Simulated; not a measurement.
# KBr (Fm-3m): K_i (8-fold void), q = 0, part 2 of 2

One charge state (0) of a self-interstitial in KBr (Fm-3m), run in a cell of 54 host atoms with 1 K put in.

Plane-wave PAW DFT, PBEsol; relaxation and single points of a defect supercell.

So far: The structure; Relaxation, PBEsol.

### 3. Single point

Level of this step: plane-wave PAW DFT, PBEsol; single point of a neutral defect supercell on the structure relaxed with PBEsol; PAW set soft_1.

The relaxed structure is kept and the sampling changed to a 2×2×2 shifted mesh. This run also reports how far each state near the gap is spread, and the spin density at the nuclei.

The sampling is now a 2×2×2 shifted mesh.

Contents of q0_M1.point/input.yaml:

```yaml
crystal:
  checkpoint: "../q0_M1.relax.run"
  host: checkpoint
basis:
  ecutwfc: 420
  xc_grid: 2
hamiltonian:
  xc: pbesol
  pseudopotentials: { kind: paw, paw: { folder: soft_1 }, xc_functional: pbe }
kpoints:
  mp_grid: { grid: [2, 2, 2], shift: [0.5, 0.5, 0.5] }
magnetization:
  spin_polarized: true
  initial_magnetization: 1
  spin_locking: { lock_magnetization: hard }
scf:
  occupations: { method: fermi_dirac, width: 0.01 }
  max_iter: 80
output:
  forces: true
  eigenvalues: true
  charged_corrections:
    epsilon: 2.62
    static_epsilon: 5.31
    defect_position: [0.083333, 0.75, 0.75]
  eigenstates: { localisation: true }
  populations: true
  efg: {}
checkpoint:
  read: "../q0_M1.relax.run"
  write: "../q0_M1.point.run"
  compress: false
  write_wavefunctions: false
  write_every: 100000
```

On the command line:

```sh
dft run input.yaml --threads 8 --pin off --max-ram 15073MiB --backend cpu --events-out ev --progress --plain --runs-dir out
```

Numbers of over 12 decimals in the logs are rounded to 6 here.

The log of the run:

```text
[...]
crystal.checkpoint: the structure is that of <dir>, a `relax` run, at its step 5: its result, under pbesol at a charge of 0 e; 55 atoms read, 0 with a starting moment; crystal.structure_sha256 for this input is
[...]
Crystal: 55 atoms, lattice volume = 1896.768 Å³
Basis set: ecut = 420 eV, 37117 PW (Γ), exchange–correlation on 192×192×192 points (8 copies of the dense FFT grid, shifted against one another)
Bands: 276, of which v1, the nominal top of the filled ones, is band 221 counted from 1 (220 counted from 0)
Symmetry: 1 space group operations
[...]
k-points: 4 of 8 (time reversal used)
[...]
Starting moments: Σ|m| = 1 μB on 55 of 55 sites; this step starts from the density that it was given
[...]
SCF iter   6: F=-116425.854754 eV  HF=-116425.854754 eV  |F-HF|=1.84e-8  |Δ(HF+E_count)|=   2.16e-7  Δρ=4.62e-7 (↑4.62e-7 ↓4.01e-7)  dr2=2.19e-8  dr2_m=4.10e-10  M=1.000 μB ∫|m|=1.031 μB  ethr=2.27e-11  ⟨swp⟩=18.8  Hψ=12387  notcnv=0
SCF 1 converged in 6 iterations: F = -116425.854754 eV  dr2 = 2.19e-8
[...]
SCF converged after 6 iterations
Stability checked in part: among states of this total moment the steps that led to this state did not find it unstable. No probe was made; neither looks for a lower state of another moment (fixed_total_moment; see scf.lower_state_search)
Magnetization: 1.0000 μB (221.0000 up, 220.0000 down)
Absolute magnetization: 1.0332 μB (∫|ρ↑−ρ↓|, with the PAW one-centre terms)
[...]
Per-site moments (μB) at R_I (Å): [(0.00464885, 1.331884), (0.00239785, 1.344278), (0.00450218, 1.331299), [... 52 left out ...]
Free energy (F): -116425.854754 eV
[...]
Internal energy: -116425.854754 eV  (E = F + TS)
E sigma→0 (E₀):  -116425.854754 eV
Fermi energy:    5.946113 (↑ 6.310690, ↓ 3.522069) eV
[...]
--- Forces (eV/Å), atoms counted from 1 ---
  atom   1  K     -0.01001875     0.00003632    -0.00050173
  atom   2  Br    -0.00201218     0.00075610     0.00174053
  [... 2 atoms left out ...]
  atom   5  K      0.00561447    -0.00161888     0.00374799
  [... 6 atoms left out ...]
  atom  12  Br    -0.01395982     0.01659493    -0.01056791
  atom  13  K      0.00314875     0.00157777     0.00011763
  [... 2 atoms left out ...]
  atom  16  Br    -0.01298077    -0.01380402     0.01857328
  atom  17  K     -0.00648480    -0.00428052    -0.00665590
  atom  18  Br     0.01418310     0.01232286     0.01180889
  [... 10 atoms left out ...]
  atom  29  K      0.00886413    -0.00369492    -0.00029447
  [... 5 atoms left out ...]
  atom  35  K     -0.00239331     0.00346056     0.00180229
  [... 18 atoms left out ...]
  atom  54  Br     0.01839950    -0.01050467    -0.01348733
  atom  55  K     -0.00294897    -0.00521914    -0.00135085
  max |Σ_I F_I| component: 5.13e-6 eV/Å
--- PAW observables at the nuclei: V_zz in 10²¹ V/m², potentials from the cell's mean, atoms counted from 1 ---
  [... 8 lines on atoms farther from the defect left out ...]
  atom   5  K  V_zz =    +1.761530   η = 0.0084   by run symmetry: allowed
            electrostatic potential = -2062.601807 V   contact ρ = 34985.592724 e/Å³   contact ρ_s (e/Å³): all electrons +0.686623, valence +0.677192
  [... 12 lines on atoms farther from the defect left out ...]
  atom  12  Br V_zz =    -0.554490   η = 0.0947   by run symmetry: allowed
[...]
atom  13  K  V_zz =    +1.803079   η = 0.0090   by run symmetry: allowed
[...]
atom  16  Br V_zz =    -0.495798   η = 0.1257   by run symmetry: allowed
[...]
atom  17  K  V_zz =    +1.791999   η = 0.0015   by run symmetry: allowed
[...]
atom  18  Br V_zz =    -0.433046   η = 0.0525   by run symmetry: allowed
[...]
atom  29  K  V_zz =    -0.110495   η = 0.6200   by run symmetry: allowed
[...]
atom  35  K  V_zz =    +1.782317   η = 0.0043   by run symmetry: allowed
[...]
atom  54  Br V_zz =    -0.526304   η = 0.0914   by run symmetry: allowed
[...]
atom  55  K  V_zz =    +0.066417   η = 0.3834   by run symmetry: allowed
[...]
--- Band table (eV; the first three rows and the last of 8) ---
[...]
[... further k-points left out ...]
--- Löwdin populations: 55 sites ---
  site symbol       q [e]    m [muB]
     0      K      8.3066     0.0263
     1     Br      7.6636     0.0054
  [... 2 atoms left out ...]
     4      K      8.3080     0.0466
  [... 6 atoms left out ...]
    11     Br      7.6599     0.0105
    12      K      8.3085     0.0477
  [... 2 atoms left out ...]
    15     Br      7.6599     0.0105
    16      K      8.3109     0.0498
    17     Br      7.6598     0.0106
  [... 10 atoms left out ...]
    28      K      8.3056     0.0252
  [... 5 atoms left out ...]
    34      K      8.3082     0.0471
  [... 18 atoms left out ...]
    53     Br      7.6599     0.0105
    54      K      8.3078     0.0660
  spilling = 0.003637 (of n_electrons = 441.000000)
```

Run time: 3.2 min. Hardware: 8 threads of Intel Xeon Platinum 8259CL at 2.50GHz (Skylake/Cascade Lake), shared host; peak memory 11 GiB; 24 min of CPU time.

The column dr2 measures how far the density is from self-consistency, as an energy; F and HF (Harris–Foulkes) agree once it is small.

Under PBEsol at a 2×2×2 shifted mesh the largest force component on this structure is 0.02 eV/Å.

From eigenstates.tsv, first k-point; energies on the run's zero. The participation number counts the atoms that a state is spread over, of 55; bands count from 0.

```
spin  band  energy (eV)  occupation  participation  largest share on  share
down   214        1.101        1.00           16.7              Br24   0.11
down   215        1.121        1.00           19.4              Br24   0.13
down   216        1.121        1.00           19.5              Br32   0.11
down   217        1.180        1.00           20.7              Br24   0.08
down   218        1.261        1.00           23.0              Br14   0.08
down   219        1.261        1.00           23.0               Br6   0.08
down   220        5.776        0.00           52.7               K13   0.03
down   221        6.846        0.00           48.2               K17   0.04
down   222        7.163        0.00           40.3               K55   0.06
down   223        7.164        0.00           40.5               K55   0.06
down   224        7.219        0.00           44.0              Br18   0.05
  up   215        1.116        1.00           19.4              Br24   0.13
  up   216        1.117        1.00           19.5              Br32   0.12
  up   217        1.175        1.00           20.6              Br24   0.08
  up   218        1.257        1.00           23.0              Br14   0.08
  up   219        1.257        1.00           23.0               Br6   0.08
  up   220        5.709        1.00           52.1               K13   0.03
  up   221        6.776        0.00           46.5               K17   0.04
  up   222        7.087        0.00           37.2               K55   0.07
  up   223        7.090        0.00           37.5               K55   0.07
  up   224        7.150        0.00           43.6              Br18   0.06
  up   225        7.159        0.00           33.9               K35   0.07
```

Valence electrons by atom (Löwdin), nearest atoms first, with the excess over far atoms of the same element, which can also hold differences between inequivalent host sites (the log counts sites from 0):

```
atom  distance from the centre (Å)  electrons  excess
 K55                          0.01      8.308   0.007
Br16                          2.95      7.660  -0.003
Br54                          2.96      7.660  -0.003
Br12                          2.96      7.660  -0.003
Br18                          2.96      7.660  -0.003
 K17                          3.27      8.311   0.010
  K5                          3.27      8.308   0.007
 K35                          3.28      8.308   0.007
```

The atoms' spheres hold 0.20 of the 1 μB, none over 0.01 μB.

Isotropic hyperfine couplings from the contact spin densities (Fermi contact term with core polarisation, no dipolar part), the largest:

```
atom  isotope  distance from the centre (Å)  contact spin density (e/Å³)  A (MHz)
Br18     79Br                          2.96                         2.08    346.9
Br16     79Br                          2.95                         2.02    335.7
Br54     79Br                          2.96                         2.01    335.4
Br12     79Br                          2.96                         2.01    335.0
Br48     79Br                          5.49                         1.18    195.9
Br10     79Br                          5.49                         1.18    195.9
Br52     79Br                          5.49                         1.17    195.3
Br50     79Br                          5.49                         1.10    183.1
 Br8     79Br                          5.49                         1.10    182.8
Br30     79Br                          5.50                         1.09    182.0
```

From the caveats of place-levels on the PBEsol run of this state at a 2×2×2 shifted mesh, each cut to its opening words:

- charge 0 (1 μB): a band-filling correction moves a carrier to the host's band edge, which changes its energy by -0.057 eV
- charge 0 (1 μB): its displacements don't fall off away from the defect: farther atoms stand 0.037 Å off the host's places
- charge 0 (1 μB): its moments are held at its close (magnetization.spin_locking), by a field of 0.170 eV a Bohr magneton, and its energy and levels are of the state that this [...]

### 4. Summary of results

```
charge                                                                 : 0
total moment                                                           : 1.00 μB, locked in the input
energy gained in the first finished relaxation of this state as set up : 1.19 eV, from the start as set up
largest displacement from the places given at the start                : 0.45 Å
neighbours of K55                                                      : Br 2.96, Br 2.96, Br 2.96, Br 2.96, K 3.27, K 3.28, K 3.28, K 3.28 Å
states at the filling edge                                             : highest filled above lowest empty
```

At charge 0 the cell relaxes by 1.19 eV from its start (a figure that depends in part on that start) in its first finished relaxation; after the last one (PBEsol) atoms stand up to 0.45 Å from the places given at the start. place-levels (PBEsol) holds charge 0 at 1 μB, and puts (+1/0) at 4.38 eV (with band filling) and (0/−1) at 4.39 eV (with band filling) above the valence top, with a gap of 4.34 eV. The energy fell by 1.186 eV from the randomly displaced start; against the sites as typed, K13 ends farthest off, by 0.45 Å. Under PBEsol at a 2×2×2 shifted mesh, the highest filled level lies above the lowest empty one, over k-points or spin channels, under a smearing of 0.01 eV. Under PBEsol at a 2×2×2 shifted mesh, the place-levels run that reads this state adds a band-filling term of -0.06 eV, which it does where it finds carriers beyond a band edge of the host. Under PBEsol the spin or a carrier reads as spread out; as far as it is, those hyperfine couplings shrink as the cell grows and aren't those of a centre alone. Keep in mind: PBEsol makes the gap too small and tends to spread out bound carriers.

[Logs are printed without paths, hosts, clocks, repeated set-up lines and the standing remarks that a program may print on its own settings, such as how far it seeks lower states.]

[Hosts, paths, dates, database ids (printed as entryN), source tags and the programs' standing remarks are cut or masked in the printed files.]

[A defect's name tells the site on which it was built; relaxed atoms can leave that site.]

[For some hosts the program warned that the k-mesh of the response run may be too coarse for force constants and the static dielectric constant; such warnings are not shown here.]
